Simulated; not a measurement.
# Meshes and cutoff for the phonons of CdS (Fm-3m), part 2 of 2

How do the frequencies of CdS (Fm-3m) move with q mesh, k mesh and cutoff?

DFT LDA, scalar-relativistic, plane waves, PAW; PAW set soft_1.

So far, highest frequency on the path or at a solved wavevector (cm⁻¹): step 3 (phonons on a q mesh) 286; step 4 (q mesh 2×2×2) 278; step 16 (cutoff 360 eV, q mesh 2×2×2) 278. The relaxed cell has a = 5.340 Å (conventional setting).

## 17. Another cutoff, cutoff 550 eV, q mesh 2×2×2

The cutoff is set to 550 eV on a small fixed q mesh.

input.yaml

```yaml
crystal:
  lattice:
    - [0.0, 2.6698506486, 2.6698506486]
    - [2.6698506486, 0.0, 2.6698506486]
    - [2.6698506486, 2.6698506486, 0.0]
  atoms:
    - { symbol: Cd, position: [0.0, 0.0, 0.0] }
    - { symbol: S, position: [0.5, 0.5, 0.5] }
kpoints:
  mp_grid: { grid: [16, 16, 16] }
hamiltonian:
  xc: lda
  pseudopotentials: { kind: paw, paw: { folder: soft_1 }, xc_functional: pbe }
scf:
  occupations: { method: methfessel_paxton, width: 0.2 }
output:
  eigenvalues: true
phonons:
  method: dfpt
  qmesh: [2, 2, 2]
  temperatures: { t_max: 1000, t_step: 50 }
  qpath:
    path:
      - [[0.0, 0.0, 0.0], [0.5, 0.0, 0.5], [0.625, 0.25, 0.625]]
      - [[0.375, 0.375, 0.75], [0.0, 0.0, 0.0], [0.5, 0.5, 0.5], [0.5, 0.25, 0.75], [0.5, 0.0, 0.5]]
    npoints: 10
basis:
  ecutwfc: 550
```

Launch:

```
dft run input.yaml --threads 4 --pin off --max-ram 10240MiB --backend cpu --events-out ev --progress --plain --runs-dir out
```

It took 84 s on 4 threads of Arm Neoverse V2, shared host; peak memory 2.2 GiB.

The highest optical mode at the zone centre (no LO-TO term) is 151.8 cm⁻¹, -0.0 cm⁻¹ against the base run.

## 18. The ladder

Times are for 4 threads of Arm Neoverse V2, shared host. The runs compared:

```csv
no.,run,sum-rule residual before enforcement (eV/Å²),lowest frequency on the path (cm⁻¹),zero point energy (eV/cell),share of modes left out,highest frequency on the path or at a solved wavevector (cm⁻¹),time,memory (GiB)
1,dispersion,1.01e-4,-71.71,0.05270,0.007896,286.4,7.8 min,5.2
2,q series,1.01e-4,-71.71,0.04725,0.03715,277.8,67 s,1.7
3,cut series,7.71e-5,-71.52,0.04727,0.03665,277.9,46 s,1.5
4,cut series,2.33e-5,-71.65,0.04725,0.03715,277.8,84 s,2.2
```

The runs together. Table of phonon density of states by wavenumber; read off at these points; values in 1/cm⁻¹/cell:

```csv
wavenumber (cm⁻¹),dispersion,q series,cut series (3),cut series (4)
-72,0,3.0e-5,2.0e-5,2.0e-5
-52,7.9e-4,0.00269,0.00267,0.00268
-38,5.7e-4,0.00336,0.00332,0.00335
-18,6.8e-4,0.0034,0.00336,0.00339
-2,8.1e-4,0.00399,0.00397,0.00398
18,0.00146,0.00719,0.00721,0.00719
38,0.00518,0.0131,0.0131,0.0131
52,0.0190,0.0242,0.0242,0.0242
72,0.0538,0.0314,0.0314,0.0314
78,0.0597,0.0363,0.0363,0.0363
88,0.0503,0.0480,0.0481,0.0481
108,0.0266,0.0205,0.0205,0.0205
118,0.0386,0.0182,0.0183,0.0182
128,0.0201,0.0241,0.0241,0.0241
132,0.0361,0.0308,0.0308,0.0308
142,0.0158,0.0185,0.0185,0.0185
162,0.0143,0.0208,0.0208,0.0208
178,0.0157,0.0181,0.0181,0.0181
198,0.0182,0.0155,0.0155,0.0155
202,0.0192,0.0156,0.0156,0.0156
218,0.0138,0.0133,0.0133,0.0132
232,0.0120,0.0110,0.0109,0.0110
252,0.0162,0.0241,0.0242,0.0241
258,0.0464,0.0164,0.0164,0.0164
268,0.0260,0.00835,0.00837,0.00835
288,2.5e-4,-,-,-
```

The runs together, line Cd. Table of partial phonon density of states, Cd by wavenumber; read off at these points; values in 1/cm⁻¹/cell:

```csv
wavenumber (cm⁻¹),dispersion,q series,cut series (3),cut series (4)
-75.0,0,0,0,0
-50.0,1.2e-6,2.3e-4,2.3e-4,2.3e-4
-25.0,1.0e-5,6.9e-4,7.0e-4,6.9e-4
0.0,4.8e-5,3.9e-4,3.6e-4,3.6e-4
25.0,7.0e-4,0.00352,0.00354,0.00352
50.0,0.0102,0.0132,0.0132,0.0131
75.0,0.0498,0.0279,0.0279,0.0279
84.9,0.0440,0.0476,0.0477,0.0476
100.0,0.0180,0.0339,0.0340,0.0340
118.6,0.0270,0.0126,0.0126,0.0126
125.0,0.0223,0.0148,0.0148,0.0149
150.0,0.00597,0.0123,0.0123,0.0123
175.0,0.00137,0.00496,0.00497,0.00495
200.0,0.00132,0.00179,0.00179,0.00179
225.0,8.2e-4,4.3e-4,4.4e-4,4.2e-4
250.0,6.1e-4,9.4e-4,9.4e-4,9.3e-4
275.0,7.0e-4,1.6e-5,1.6e-5,1.6e-5
300.0,0,-,-,-
```

## 19. Results

- mean frequency, q mesh 3×3×3: 141 cm⁻¹
- highest optical mode at the zone centre (no LO-TO term), k-mesh 6×6×6: 156 cm⁻¹
- highest optical mode at the zone centre (no LO-TO term), k-mesh 8×8×8: 153 cm⁻¹
- highest optical mode at the zone centre (no LO-TO term), k-mesh 12×12×12: 152 cm⁻¹
- highest optical mode at the zone centre (no LO-TO term), k-mesh 16×16×16: 152 cm⁻¹
- highest optical mode at the zone centre (no LO-TO term), k-mesh 24×24×24: 152 cm⁻¹
- highest optical mode at the zone centre (no LO-TO term), cutoff 170 eV: 168 cm⁻¹
- highest optical mode at the zone centre (no LO-TO term), cutoff 230 eV: 151 cm⁻¹
- highest optical mode at the zone centre (no LO-TO term), cutoff 290 eV: 154 cm⁻¹
- highest optical mode at the zone centre (no LO-TO term), cutoff 360 eV: 152 cm⁻¹
- highest optical mode at the zone centre (no LO-TO term), cutoff 550 eV: 152 cm⁻¹

**Reading.** The base run has imaginary modes (down to 72i cm⁻¹), and the series also tests whether they stay. Over the whole q mesh series, coarse runs included, the lowest frequency on the path runs from -71.7 to 0.0 cm⁻¹; the two finest runs still differ by up to 71.7 cm⁻¹, so convergence is not shown. The k mesh changes along this series too, so part of the change is its. Over the whole k mesh series, coarse runs included, the lowest mode on the q mesh (acoustic modes at Γ apart) runs from -133.4 to -58.7 cm⁻¹; from 16×16×16 on all solved modes stay within 1.6 cm⁻¹ of the finest run (24×24×24), against a tolerance of 2.8. Over the whole cutoff series, coarse runs included, the lowest mode on the q mesh (acoustic modes at Γ apart) runs from -71.7 to -36.0 cm⁻¹; from 360 eV on all solved modes stay within 0.1 cm⁻¹ of the finest run (550 eV), against a tolerance of 2.8. All runs share the cell relaxed at the base settings, which is not exactly at rest under another k mesh or cutoff. With no gap, or one that is small against the smearing, the frequencies hang on the k mesh and the smearing, most of all near Kohn anomalies. A semilocal functional can close a gap that the real compound would have, so the metallic treatment may be an artefact of the level. The PAW files were made for PBE and serve the other functionals too. These are harmonic frequencies at zero temperature: anharmonic shifts, linewidths and thermal expansion are left out.

[Logs are printed without paths, hosts, clocks, repeated set-up lines and the standing remarks that a program may print on its own settings, such as how far it seeks lower states.]

[Hosts, paths, dates, database ids (printed as entryN), source tags and the programs' standing remarks are cut or masked in the printed files.]
